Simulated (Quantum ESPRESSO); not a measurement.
# NaCrO2 with spin–orbit coupling along several axes

Which axis do the moments of NaCrO2 prefer, and by how much?

Method: PBE; plane waves with PseudoDojo 0.4.1 SR PBE standard potentials, then spin–orbit coupling on the fully relativistic files of the same set, in Quantum ESPRESSO 7.5.

Report form: the programs' logs are mostly left out.

**1. The starting structure**

Symmetry: R-3m, No. 166, trigonal system. The conventional cell has a = 2.991 Å, b = 2.991 Å, c = 15.762 Å, α = 90.00°, β = 90.00°, γ = 120.00°. Nearest to Na lie 6 O at 2.34 Å. Cr has 6 O at 2.02 Å nearest. Nearest to O lie 3 Cr at 2.02 Å and 3 Na at 2.34 Å. Farther neighbours and most contacts between anions are not listed.

As a file:

```cif
data_structure
_symmetry_space_group_name_H-M 'R-3m:H'
_symmetry_Int_Tables_number 166
_cell_length_a 2.9908
_cell_length_b 2.9908
_cell_length_c 15.7623
_cell_angle_alpha 90.000
_cell_angle_beta 90.000
_cell_angle_gamma 120.000
_cell_volume 122.10
loop_
_atom_site_label
_atom_site_type_symbol
_atom_site_symmetry_multiplicity
_atom_site_Wyckoff_symbol
_atom_site_fract_x
_atom_site_fract_y
_atom_site_fract_z
_atom_site_occupancy
Na1 Na 3 b 0.33333 0.66667 0.16667 1
Cr1 Cr 3 a 0.00000 0.00000 0.00000 1
O1 O 6 c 0.00000 0.00000 0.26720 1
```

The cell comes from Materials Project 2023-11-01, a database of computed structures, and need not be the stable phase.

The settings of this session are cheaper than careful work needs (see the inputs), so it shows what such settings give, not the properties of the crystal.

**2. Collinear run on scalar-relativistic files**

pw.in reads:

```
&CONTROL
  calculation = 'scf'
  prefix = 'pwscf'
  outdir = './tmp'
  pseudo_dir = './pseudo'
  disk_io = 'low'
/
&SYSTEM
  ibrav = 0
  celldm(1) = 8
  nat = 4
  ntyp = 3
  ecutwfc = 70
  nbnd = 27
  occupations = 'smearing'
  smearing = 'fd'
  degauss = 0.00734986
  nspin = 2
  starting_magnetization(1) = 0
  starting_magnetization(2) = 0.2143
  starting_magnetization(3) = 0
/
&ELECTRONS
  conv_thr = 8d-11
  electron_maxstep = 150
  mixing_beta = 0.3
  startingwfc = 'atomic'
/
ATOMIC_SPECIES
Na     22.9898 Na.upf
Cr     51.9961 Cr.upf
O      15.9990 O.upf
CELL_PARAMETERS alat
   0.3532375735361    0.2039418081532    1.2411037096000
  -0.3532375735361    0.2039418081532    1.2411037096000
   0.0000000000000   -0.4078836163299    1.2411037096000
ATOMIC_POSITIONS crystal
Na      0.5000000000    0.5000000000    0.5000000000
Cr      0.0000000000    0.0000000000    0.0000000000
O       0.2671962800    0.2671962800    0.2671962800
O       0.7328037200    0.7328037200    0.7328037200
K_POINTS automatic
6 6 6 0 0 0
```

On the command line:

```console
> OMP_NUM_THREADS=1 mpirun -n 4 pw.x -nk 4 -in pw.in > pw.out
```

Wall time 51 s (4 MPI ranks of Arm Neoverse V2, shared host); peak memory 0.54 GiB.

Spin moment in the atom's sphere by atom:

```csv
atom,spin moment in the atom's sphere (μB)
Na1,0.00
Cr2,2.44
O3,0.02
O4,0.02
```

This step gave:

```
smearing term TS       : 9.88e-5 eV
magnetization          : 3 μB
absolute magnetization : 3.061 μB
final state            : ferromagnetic
```

**3. One pass along [001] on 4×4×4**

Each pass runs in a folder of its own that holds a copy of a collinear save from that input. The collinear spin density is turned to the axis, and its potential is diagonalised once with spin–orbit coupling on fully relativistic PseudoDojo files; the sums over occupied states, with the smearing term, are then compared.

pass.in reads:

```
&CONTROL
  calculation = 'nscf'
  prefix = 'pwscf'
  outdir = './tmp'
  pseudo_dir = './pseudo_fr'
  disk_io = 'nowf'
/
&SYSTEM
  ibrav = 0
  celldm(1) = 8
  nat = 4
  ntyp = 3
  ecutwfc = 70
  nbnd = 52
  occupations = 'smearing'
  smearing = 'fd'
  degauss = 0.00734986
  noncolin = .true.
  lspinorb = .true.
  lforcet = .true.
  starting_magnetization(1) = 0
  angle1(1) = 0
  angle2(1) = -0
  starting_magnetization(2) = 0.2143
  angle1(2) = 0
  angle2(2) = -0
  starting_magnetization(3) = 0
  angle1(3) = 0
  angle2(3) = -0
/
&ELECTRONS
  conv_thr = 8d-11
  electron_maxstep = 150
  mixing_beta = 0.3
  startingwfc = 'random'
  startingpot = 'file'
  diago_thr_init = 1d-09
  diago_full_acc = .true.
/
ATOMIC_SPECIES
Na     22.9898 Na.upf
Cr     51.9961 Cr.upf
O      15.9990 O.upf
CELL_PARAMETERS alat
   0.3532375735361    0.2039418081532    1.2411037096000
  -0.3532375735361    0.2039418081532    1.2411037096000
   0.0000000000000   -0.4078836163299    1.2411037096000
ATOMIC_POSITIONS crystal
Na      0.5000000000    0.5000000000    0.5000000000
Cr      0.0000000000    0.0000000000    0.0000000000
O       0.2671962800    0.2671962800    0.2671962800
O       0.7328037200    0.7328037200    0.7328037200
K_POINTS automatic
4 4 4 0 0 0
```

On the command line:

```console
> OMP_NUM_THREADS=1 mpirun -n 4 pw.x -nk 4 -in pass.in > pass.out
```

Wall time 31 s (4 MPI ranks); peak memory 0.42 GiB; 2 min of CPU time.

**4. One pass along [100] on 4×4×4**

Edit pass.in of step 3 so:

```diff
@@ -21,9 +21,9 @@
   starting_magnetization(1) = 0
-  angle1(1) = 0
+  angle1(1) = 90
   angle2(1) = -0
   starting_magnetization(2) = 0.2143
-  angle1(2) = 0
+  angle1(2) = 90
   angle2(2) = -0
   starting_magnetization(3) = 0
-  angle1(3) = 0
+  angle1(3) = 90
   angle2(3) = -0
```

Elapsed: 46 s, on 4 MPI ranks; peak memory 0.42 GiB; 3.1 min of CPU time.

**5. One pass along (0.87 0.50 0.00) on 4×4×4**

Edit pass.in of step 4 so:

```diff
@@ -22,9 +22,9 @@
   angle1(1) = 90
-  angle2(1) = -0
+  angle2(1) = 30
   starting_magnetization(2) = 0.2143
   angle1(2) = 90
-  angle2(2) = -0
+  angle2(2) = 30
   starting_magnetization(3) = 0
   angle1(3) = 90
-  angle2(3) = -0
+  angle2(3) = 30
 /
```

Elapsed: 46 s, on 4 MPI ranks; peak memory 0.42 GiB.

**6. One pass along [001] on 6×6×6**

Edit pass.in of step 5 so:

```diff
@@ -21,10 +21,10 @@
   starting_magnetization(1) = 0
-  angle1(1) = 90
-  angle2(1) = 30
+  angle1(1) = 0
+  angle2(1) = -0
   starting_magnetization(2) = 0.2143
-  angle1(2) = 90
-  angle2(2) = 30
+  angle1(2) = 0
+  angle2(2) = -0
   starting_magnetization(3) = 0
-  angle1(3) = 90
-  angle2(3) = 30
+  angle1(3) = 0
+  angle2(3) = -0
 /
@@ -53,2 +53,2 @@
 K_POINTS automatic
-4 4 4 0 0 0
+6 6 6 0 0 0
```

Elapsed: 61 s, on 4 MPI ranks; peak memory 0.42 GiB; 4.1 min of CPU time.

**7. One pass along [100] on 6×6×6**

Edit pass.in of step 6 so:

```diff
@@ -21,9 +21,9 @@
   starting_magnetization(1) = 0
-  angle1(1) = 0
+  angle1(1) = 90
   angle2(1) = -0
   starting_magnetization(2) = 0.2143
-  angle1(2) = 0
+  angle1(2) = 90
   angle2(2) = -0
   starting_magnetization(3) = 0
-  angle1(3) = 0
+  angle1(3) = 90
   angle2(3) = -0
```

Run time: 2.1 min. Hardware: 4 MPI ranks; peak memory 0.42 GiB; 8.6 min of CPU time.

**8. One pass along (0.87 0.50 0.00) on 6×6×6**

Edit pass.in of step 7 so:

```diff
@@ -22,9 +22,9 @@
   angle1(1) = 90
-  angle2(1) = -0
+  angle2(1) = 30
   starting_magnetization(2) = 0.2143
   angle1(2) = 90
-  angle2(2) = -0
+  angle2(2) = 30
   starting_magnetization(3) = 0
   angle1(3) = 90
-  angle2(3) = -0
+  angle2(3) = 30
 /
```

Wall time 2.1 min (4 MPI ranks); peak memory 0.42 GiB.

**9. One pass along [001] on 9×9×9**

Edit pass.in of step 8 so:

```diff
@@ -21,10 +21,10 @@
   starting_magnetization(1) = 0
-  angle1(1) = 90
-  angle2(1) = 30
+  angle1(1) = 0
+  angle2(1) = -0
   starting_magnetization(2) = 0.2143
-  angle1(2) = 90
-  angle2(2) = 30
+  angle1(2) = 0
+  angle2(2) = -0
   starting_magnetization(3) = 0
-  angle1(3) = 90
-  angle2(3) = 30
+  angle1(3) = 0
+  angle2(3) = -0
 /
@@ -53,2 +53,2 @@
 K_POINTS automatic
-6 6 6 0 0 0
+9 9 9 0 0 0
```

It took 2.8 min on 4 MPI ranks; peak memory 0.42 GiB; 11 min of CPU time.

**10. One pass along [100] on 9×9×9**

Edit pass.in of step 9 so:

```diff
@@ -21,9 +21,9 @@
   starting_magnetization(1) = 0
-  angle1(1) = 0
+  angle1(1) = 90
   angle2(1) = -0
   starting_magnetization(2) = 0.2143
-  angle1(2) = 0
+  angle1(2) = 90
   angle2(2) = -0
   starting_magnetization(3) = 0
-  angle1(3) = 0
+  angle1(3) = 90
   angle2(3) = -0
```

Elapsed: 6.6 min, on 4 MPI ranks; peak memory 0.42 GiB; 27 min of CPU time.

**11. One pass along (0.87 0.50 0.00) on 9×9×9**

Edit pass.in of step 10 so:

```diff
@@ -22,9 +22,9 @@
   angle1(1) = 90
-  angle2(1) = -0
+  angle2(1) = 30
   starting_magnetization(2) = 0.2143
   angle1(2) = 90
-  angle2(2) = -0
+  angle2(2) = 30
   starting_magnetization(3) = 0
   angle1(3) = 90
-  angle2(3) = -0
+  angle2(3) = 30
 /
```

Wall time 6.6 min (4 MPI ranks); peak memory 0.42 GiB; 27 min of CPU time.

**12. The smearing term**

The sum of energies times occupations is what pw.x prints as eband (for fewer than 100 k points). With Fermi–Dirac smearing the quantity to compare holds −TS as well, computed here from the energies and weights in the run's XML file (meV a cell, from the first axis, mesh 9×9×9):

```csv
axis,plain sum,−TS,free energy
[001],0.0000,0.0000,0.0000
[100],0.0968,-0.0001,0.0967
(0.87 0.50 0.00),0.0968,-0.0001,0.0967
```

**13. The axes together**

A pass yields neither state nor moment: for the force theorem these columns are the collinear run's. Anisotropy, by row:

```csv
way,mesh,axis,state,energy less the first axis' (meV a primitive cell),largest spin moment (μB),CPU time (s)
force theorem,4x4x4,[001],ferromagnetic,0,2.444,121.8
force theorem,4x4x4,[100],ferromagnetic,0.09984,2.444,184.8
force theorem,4x4x4,(0.87 0.50 0.00),ferromagnetic,0.09984,2.444,185.1
force theorem,6x6x6,[001],ferromagnetic,0,2.444,243.4
force theorem,6x6x6,[100],ferromagnetic,0.09692,2.444,515
force theorem,6x6x6,(0.87 0.50 0.00),ferromagnetic,0.09692,2.444,515.4
force theorem,9x9x9,[001],ferromagnetic,0,2.444,662.5
force theorem,9x9x9,[100],ferromagnetic,0.09675,2.444,1591
force theorem,9x9x9,(0.87 0.50 0.00),ferromagnetic,0.09675,2.444,1595
```

**14. Results**

| Quantity | Value |
| --- | --- |
| state | ferromagnetic |
| largest spin moment | 2.44 μB |
| easy axis of those tried | [001] |
| energy along [100] less [001] (force theorem) | 0.0967 meV a primitive cell, 0.38 MJ/m³ |

In words: On 9×9×9 the smearing term changes the differences by under a twentieth of the largest. The moments prefer [001] among the axes tried. By the force theorem the difference for the second axis goes 0.100 meV on 4×4×4, 0.097 meV on 6×6×6 and 0.097 meV on 9×9×9, settled within a tenth between the last two meshes. Shape anisotropy is not included. The moments were started parallel in the primitive cell; if the crystal orders otherwise, its anisotropy is another. Energies are free energies at an electronic temperature of 1160 K, which lowers moments and differences where the moments are itinerant. No Hubbard term acts here. In such compounds local and semilocal functionals without one often delocalise the d electrons, and can shrink or lose moments and miss the size, sign and order of the couplings. The cutoff lies under the 94 Ry that these files are usually run at.

[Logs and program files are shortened in this print: banners, set-up blocks, solver, clock and traceback lines can be left out without a mark of their own.]

[Logs are printed without paths, hosts, clocks, repeated set-up lines and the standing remarks that a program may print on its own settings, such as how far it seeks lower states.]

[Hosts, paths, dates, database ids (printed as entryN), source tags and the programs' standing remarks are cut or masked in the printed files.]

[Where a cell is said to come from a database of computed structures, the database is the Materials Project.]
